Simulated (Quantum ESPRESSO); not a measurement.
# Grüneisen parameters and expansion of LiCl (Fm-3m)

Wanted: mode Grüneisen parameters of LiCl and a free-energy fit over volumes.

Measurements to reproduce:
- volume expansion coefficient 131.4 1e-6/K and heat capacity C_P per formula unit 48.1 J/mol/K near room temperature (given in “High-Throughput Prediction of Finite-Temperature Properties using the Quasi-Harmonic Approximation”, 2016, arXiv:1603.06924)
- volume expansion coefficient 131.1 1e-6/K near room temperature (given in “Descriptors for thermal expansion in solids”, 2017, arXiv:1701.03966)

Main program and level: Quantum ESPRESSO 7.5; DFT PBE+D3(BJ), scalar-relativistic, plane waves, GBRV ultrasoft pseudopotentials.

The database entry behind the starting cell differs from later determinations by our own check (0.1 to 0.3 % short, probably kX units), so it need not match the best structure at ambient conditions.

## (1) Starting point

The structure is cubic, space group Fm-3m (No. 225). The conventional cell has a = 5.130 Å, b = 5.130 Å, c = 5.130 Å, α = 90.00°, β = 90.00°, γ = 90.00°. Nearest to Li lie 6 Cl at 2.56 Å. Nearest to Cl lie 6 Li at 2.56 Å. Farther neighbours and most contacts between anions are not listed.

## (2) A first coarse run

A cheap single point shows whether the cell is a metal or an insulator and how far it is from rest; that sets the k-mesh and the occupations of what follows.

Input file probe.in:

```
&CONTROL
  calculation = 'scf'
  prefix      = 'x'
  outdir      = './tmp'
  pseudo_dir  = './pseudo'
  tprnfor     = .true.
  tstress     = .true.
  verbosity   = 'high'
/
&SYSTEM
  ibrav           = 0
  nat             = 2
  ntyp            = 2
  ecutwfc         = 45.0
  ecutrho         = 270.0
  occupations     = 'smearing'
  smearing        = 'gaussian'
  degauss         = 0.01
  vdw_corr        = 'grimme-d3'
  dftd3_version   = 4
  dftd3_threebody = .false.
/
&ELECTRONS
  conv_thr         = 1.0d-07
  mixing_beta      = 0.7
  electron_maxstep = 100
/
ATOMIC_SPECIES
 Li      6.9400  Li.upf
 Cl     35.4500  Cl.upf
CELL_PARAMETERS angstrom
     0.000000000    2.564770000    2.564770000
     2.564770000    0.000000000    2.564770000
     2.564770000    2.564770000    0.000000000
ATOMIC_POSITIONS crystal
 Li     0.000000000   0.000000000   0.000000000
 Cl     0.500000000   0.500000000   0.500000000
K_POINTS automatic
 6 6 6 0 0 0
```

The run is started by

```console
$ OMP_NUM_THREADS=1 mpirun -n 4 pw.x -nk 4 -in probe.in > probe.out
```

The log of the run:

```text
Program PWSCF v.7.5

     This program is part of the open-source Quantum ESPRESSO suite
     for quantum simulation of materials; please cite
         "P. Giannozzi et al., J. Phys.:Condens. Matter 21 395502 (2009);
         "P. Giannozzi et al., J. Phys.:Condens. Matter 29 465901 (2017);
         "P. Giannozzi et al., J. Chem. Phys. 152 154105 (2020);
     in publications or presentations arising from this work. More details at

     Message from routine setup:
     using ibrav=0 with symmetry is DISCOURAGED, use correct ibrav instead

     G-vector sticks info
     --------------------
     sticks:   dense  smooth     PW     G-vecs:    dense   smooth      PW
     Sum         859     583    187                16889     9377    1639

     Using Slab Decomposition

     bravais-lattice index     =            0
     lattice parameter (alat)  =       6.8543  a.u.
     unit-cell volume          =     227.7046 (a.u.)^3
     number of atoms/cell      =            2
     number of atomic types    =            2
     number of electrons       =        10.00
     number of Kohn-Sham states=            9
     kinetic-energy cutoff     =      45.0000  Ry
     charge density cutoff     =     270.0000  Ry
     scf convergence threshold =      1.0E-07
     mixing beta               =       0.7000
     number of iterations used =            8  plain     mixing
     Exchange-correlation=  SLA  PW   PBX  PBC
                           (   1   4   3   4   0   0   0)

     celldm(1)=   6.854287  celldm(2)=   0.000000  celldm(3)=   0.000000
     celldm(4)=   0.000000  celldm(5)=   0.000000  celldm(6)=   0.000000

     crystal axes: (cart. coord. in units of alat)
               a(1) = (   0.000000   0.707107   0.707107 )
               a(2) = (   0.707107   0.000000   0.707107 )
               a(3) = (   0.707107   0.707107   0.000000 )

     reciprocal axes: (cart. coord. in units 2 pi/alat)
               b(1) = ( -0.707107  0.707107  0.707107 )
               b(2) = (  0.707107 -0.707107  0.707107 )
               b(3) = (  0.707107  0.707107 -0.707107 )

     PseudoPot. # 1 for Li read from file:
     ./pseudo/Li.upf
     Pseudo is Ultrasoft, Zval =  3.0
     Using radial grid of  751 points,  5 beta functions with:
                l(1) =   0
                l(2) =   0
                l(3) =   0
                l(4) =   1
                l(5) =   1
     Q(r) pseudized with 10 coefficients,  rinner =    1.150   1.150   1.150

     PseudoPot. # 2 for Cl read from file:
     ./pseudo/Cl.upf
     Pseudo is Ultrasoft + core correction, Zval =  7.0
     Using radial grid of  909 points,  6 beta functions with:
                l(1) =   0
                l(2) =   0
                l(3) =   1
                l(4) =   1
                l(5) =   2
                l(6) =   2
     Q(r) pseudized with  8 coefficients,  rinner =    1.300   1.300   1.300
                                                       1.300   1.300

     atomic species   valence    mass     pseudopotential
     Li                3.00     6.94000     Li( 1.00)
     Cl                7.00    35.45000     Cl( 1.00)

     48 Sym. Ops., with inversion, found

                                    s                        frac. trans.

      isym =  1     identity

 cryst.   s( 1) = (     1          0          0      )
                  (     0          1          0      )
                  (     0          0          1      )

 cart.    s( 1) = (  1.0000000 -0.0000000  0.0000000 )
                  ( -0.0000000  1.0000000  0.0000000 )
                  ( -0.0000000  0.0000000  1.0000000 )

      isym =  2     180 deg rotation - cart. axis [0,0,1]

 cryst.   s( 2) = (     0          1         -1      )
                  (     1          0         -1      )
                  (     0          0         -1      )

 cart.    s( 2) = ( -1.0000000  0.0000000  0.0000000 )
                  (  0.0000000 -1.0000000  0.0000000 )
                  (  0.0000000 -0.0000000  1.0000000 )

      isym =  3     180 deg rotation - cart. axis [0,1,0]

 cryst.   s( 3) = (     0         -1          1      )
                  (     0         -1          0      )
                  (     1         -1          0      )

 cart.    s( 3) = ( -1.0000000 -0.0000000 -0.0000000 )
                  (  0.0000000  1.0000000 -0.0000000 )
                  (  0.0000000  0.0000000 -1.0000000 )

      isym =  4     180 deg rotation - cart. axis [1,0,0]

 cryst.   s( 4) = (    -1          0          0      )
                  (    -1          0          1      )
                  (    -1          1          0      )

 cart.    s( 4) = (  1.0000000  0.0000000 -0.0000000 )
                  ( -0.0000000 -1.0000000 -0.0000000 )
                  ( -0.0000000 -0.0000000 -1.0000000 )

      isym =  5     180 deg rotation - cart. axis [1,1,0]

 cryst.   s( 5) = (    -1          0          1      )
[...]
cart.    s( 5) = ( -0.0000000  1.0000000 -0.0000000 )
[...]
isym =  6     180 deg rotation - cart. axis [1,-1,0]

 cryst.   s( 6) = (     0         -1          0      )
[...]
cart.    s( 6) = (  0.0000000 -1.0000000 -0.0000000 )
[...]
isym =  7      90 deg rotation - cart. axis [0,0,-1]

 cryst.   s( 7) = (     0          1          0      )
[...]
cart.    s( 7) = (  0.0000000  1.0000000  0.0000000 )
[...]
isym =  8      90 deg rotation - cart. axis [0,0,1]

 cryst.   s( 8) = (     1          0         -1      )
[...]
cart.    s( 8) = ( -0.0000000 -1.0000000  0.0000000 )
[...]
isym =  9     180 deg rotation - cart. axis [1,0,1]

 cryst.   s( 9) = (    -1          1          0      )
[...]
cart.    s( 9) = (  0.0000000  0.0000000  1.0000000 )
[...]
isym = 10     180 deg rotation - cart. axis [-1,0,1]

 cryst.   s(10) = (     0          0         -1      )
[...]
cart.    s(10) = ( -0.0000000  0.0000000 -1.0000000 )
[...]
isym = 11      90 deg rotation - cart. axis [0,1,0]

 cryst.   s(11) = (     0          0          1      )
[...]
cart.    s(11) = ( -0.0000000 -0.0000000  1.0000000 )
[...]
isym = 12      90 deg rotation - cart. axis [0,-1,0]

 cryst.   s(12) = (     1         -1          0      )
[...]
cart.    s(12) = (  0.0000000 -0.0000000 -1.0000000 )
[...]
isym = 13     180 deg rotation - cart. axis [0,1,1]

[...]
-41.8037 -11.1586  -1.1417   1.4147   1.4147   8.4160  11.1102  11.1102
    14.6389

     occupation numbers
     1.0000   1.0000   1.0000   1.0000   1.0000   0.0000   0.0000   0.0000
     0.0000

          k = 0.2357 0.0000-0.0000 (  1171 PWs)   bands (ev):

   -41.8055 -11.5506   0.8836   1.3650   1.3650   9.1933  12.0476  12.3153
    13.6991

     occupation numbers
     1.0000   1.0000   1.0000   1.0000   1.0000   0.0000   0.0000   0.0000
     0.0000

          k = 0.3536 0.1179-0.1179 (  1164 PWs)   bands (ev):

   -41.8044 -11.3107  -0.1842   1.1319   1.1603   9.8375  11.2261  11.8006
    13.0297

     occupation numbers
     1.0000   1.0000   1.0000   1.0000   1.0000   0.0000   0.0000   0.0000
     0.0000

          k =-0.2357-0.4714 0.4714 (  1153 PWs)   bands (ev):

   -41.8035 -11.1010  -0.9345   0.7790   1.1761   9.3908  10.9717  11.9444
    13.4997

     occupation numbers
     1.0000   1.0000   1.0000   1.0000   1.0000   0.0000   0.0000   0.0000
     0.0000

          k =-0.1179-0.3536 0.3536 (  1156 PWs)   bands (ev):

   -41.8037 -11.1563  -0.7201   0.6330   1.3963   9.4358  11.4348  11.6086
    13.2122

     occupation numbers
     1.0000   1.0000   1.0000   1.0000   1.0000   0.0000   0.0000   0.0000
     0.0000

          k = 0.0000-0.2357 0.2357 (  1159 PWs)   bands (ev):

[...]
occupation numbers
[...]
k = 0.4714 0.0000-0.0000 (  1150 PWs)   bands (ev):

[...]
occupation numbers
[...]
k =-0.1179-0.5893 0.5893 (  1155 PWs)   bands (ev):

[...]
occupation numbers
[...]
k =-0.0000-0.4714 0.4714 (  1141 PWs)   bands (ev):

[...]
occupation numbers
[...]
k =-0.7071 0.0000 0.0000 (  1162 PWs)   bands (ev):

   -41.8028 -10.9143  -1.2195   0.5709   0.5709   9.5015   9.9172  14.1077
    15.7908

     occupation numbers
     1.0000   1.0000   1.0000   1.0000   1.0000   0.0000   0.0000   0.0000
     0.0000

          k =-0.2357-0.4714 0.7071 (  1159 PWs)   bands (ev):

   -41.8035 -11.0978  -0.5617   0.3131   1.0469  10.6635  10.9933  11.3020
    13.4603

     occupation numbers
     1.0000   1.0000   1.0000   1.0000   1.0000   0.0000   0.0000   0.0000
     0.0000

          k =-0.1179-0.3536 0.5893 (  1164 PWs)   bands (ev):

   -41.8030 -10.9844  -0.6923  -0.0581   0.8866  10.5559  10.9609  12.5586
    12.7706

     occupation numbers
     1.0000   1.0000   1.0000   1.0000   1.0000   0.0000   0.0000   0.0000
     0.0000

          k =-0.7071 0.2357 0.0000 (  1166 PWs)   bands (ev):

   -41.8028 -10.9207  -0.8546   0.0199   0.6011  10.3528  11.0241  12.9561
    13.0653

     occupation numbers
     1.0000   1.0000   1.0000   1.0000   1.0000   0.0000   0.0000   0.0000
     0.0000

     the Fermi energy is     5.8417 ev

!    total energy              =     -48.06456389 Ry
     estimated scf accuracy    <       0.00000001 Ry
     smearing contrib. (-TS)   =      -0.00000000 Ry
     internal energy E=F+TS    =     -48.06456389 Ry

     The total energy is F=E-TS. E is the sum of the following terms:
     one-electron contribution =     -10.60841492 Ry
     hartree contribution      =       7.67024858 Ry
     xc contribution           =     -12.93842730 Ry
     ewald contribution        =     -32.15486348 Ry
     DFT-D3 Dispersion         =      -0.03310676 Ry

     convergence has been achieved in   6 iterations

     negative rho (up, down):  1.452E-02 0.000E+00

     Forces acting on atoms (cartesian axes, Ry/au):

     atom    1 type  1   force =    -0.00000000   -0.00000000    0.00000000
     atom    2 type  2   force =     0.00000000    0.00000000   -0.00000000
     The non-local contrib.  to forces
     atom    1 type  1   force =     0.00000000    0.00000000    0.00000000
     atom    2 type  2   force =     0.00000000    0.00000000   -0.00000000
     The ionic contribution  to forces
     atom    1 type  1   force =     0.00000000    0.00000000    0.00000000
     atom    2 type  2   force =     0.00000000   -0.00000000    0.00000000
     The local contribution  to forces
     atom    1 type  1   force =     0.00000000    0.00000000   -0.00000000
     atom    2 type  2   force =    -0.00000000   -0.00000000   -0.00000000
     The core correction contribution to forces
     atom    1 type  1   force =     0.00000000    0.00000000    0.00000000
     atom    2 type  2   force =    -0.00000000    0.00000000   -0.00000000
     The Hubbard contrib.    to forces
     atom    1 type  1   force =     0.00000000    0.00000000    0.00000000
     atom    2 type  2   force =     0.00000000    0.00000000    0.00000000
     The SCF correction term to forces
     atom    1 type  1   force =    -0.00000000    0.00000000    0.00000000
     atom    2 type  2   force =    -0.00000000    0.00000000   -0.00000000

     DFT-D3 dispersion contribution to forces:
     atom    1 type  1   force =    -0.00000000   -0.00000000   -0.00000000
     atom    2 type  2   force =     0.00000000    0.00000000    0.00000000

     Total force =     0.000000     Total SCF correction =     0.000000

     DFT-D3 dispersion Force =     0.000000

     Computing stress (Cartesian axis) and pressure

     negative rho (up, down):  1.452E-02 0.000E+00
          total   stress  (Ry/bohr**3)                   (kbar)     P=      -18.30
  -0.00012437  -0.00000000  -0.00000000          -18.30       -0.00       -0.00
  -0.00000000  -0.00012437  -0.00000000           -0.00      -18.30       -0.00
  -0.00000000  -0.00000000  -0.00012437           -0.00       -0.00      -18.30

     kinetic stress (kbar)   6265.67      0.00     -0.00
                                0.00   6265.67     -0.00
                               -0.00     -0.00   6265.67

     local   stress (kbar)  -2690.82     -0.00      0.00
                               -0.00  -2690.82      0.00
                                0.00      0.00  -2690.82

     nonloc. stress (kbar)   3901.59     -0.00     -0.00
                               -0.00   3901.59     -0.00
                               -0.00     -0.00   3901.59

     hartree stress (kbar)   1651.75      0.00      0.00
                                0.00   1651.75      0.00
                                0.00      0.00   1651.75

     exc-cor stress (kbar)    227.49     -0.00      0.00
                               -0.00    227.49     -0.00
                                0.00     -0.00    227.49

     corecor stress (kbar)  -2427.43     -0.00     -0.00
                               -0.00  -2427.43     -0.00
                               -0.00     -0.00  -2427.43

     ewald   stress (kbar)  -6924.39      0.00     -0.00
                                0.00  -6924.39      0.00
                               -0.00      0.00  -6924.39

     hubbard stress (kbar)      0.00      0.00      0.00
                                0.00      0.00      0.00
                                0.00      0.00      0.00

     DFT-D   stress (kbar)    -22.17     -0.00     -0.00
[...]
XDM     stress (kbar)      0.00      0.00      0.00
[...]
dft-nl  stress (kbar)      0.00      0.00      0.00
                                0.00      0.00      0.00
                                0.00      0.00      0.00

     TS-vdW  stress (kbar)      0.00      0.00      0.00
                                0.00      0.00      0.00
                                0.00      0.00      0.00

     MDB     stress (kbar)      0.00      0.00      0.00
                                0.00      0.00      0.00
                                0.00      0.00      0.00

     3D-RISM stress (kbar)      0.00      0.00      0.00
                                0.00      0.00      0.00
                                0.00      0.00      0.00

     Writing all to output data dir ./tmp/x.save/ :
     XML data file, charge density, pseudopotentials, collected wavefunctions

   JOB DONE.
```

Elapsed: 2.2 s, on 4 MPI ranks of Arm Neoverse V1, shared host; 7.8 s of CPU time.

A gap read on the k-mesh alone can miss the band edges.

This step gave:

| Quantity | Value |
| --- | --- |
| volume per atom | 16.87 Å³ |
| pressure | -1.83 GPa |
| gap on the k-mesh | 6.327 eV |

The start is under -1.8 GPa at this level and looks like an insulator or semiconductor on this mesh.

(Part 1 of 9 ends here.)

[Logs are printed without paths, hosts, clocks, repeated set-up lines and the standing remarks that a program may print on its own settings, such as how far it seeks lower states.]

[Hosts, paths, dates, database ids (printed as entryN), source tags and the programs' standing remarks are cut or masked in the printed files.]

[A step with changed settings may run another functional than the one named; its input shows which.]

[Of the runs on displaced cells, only some may be shown.]
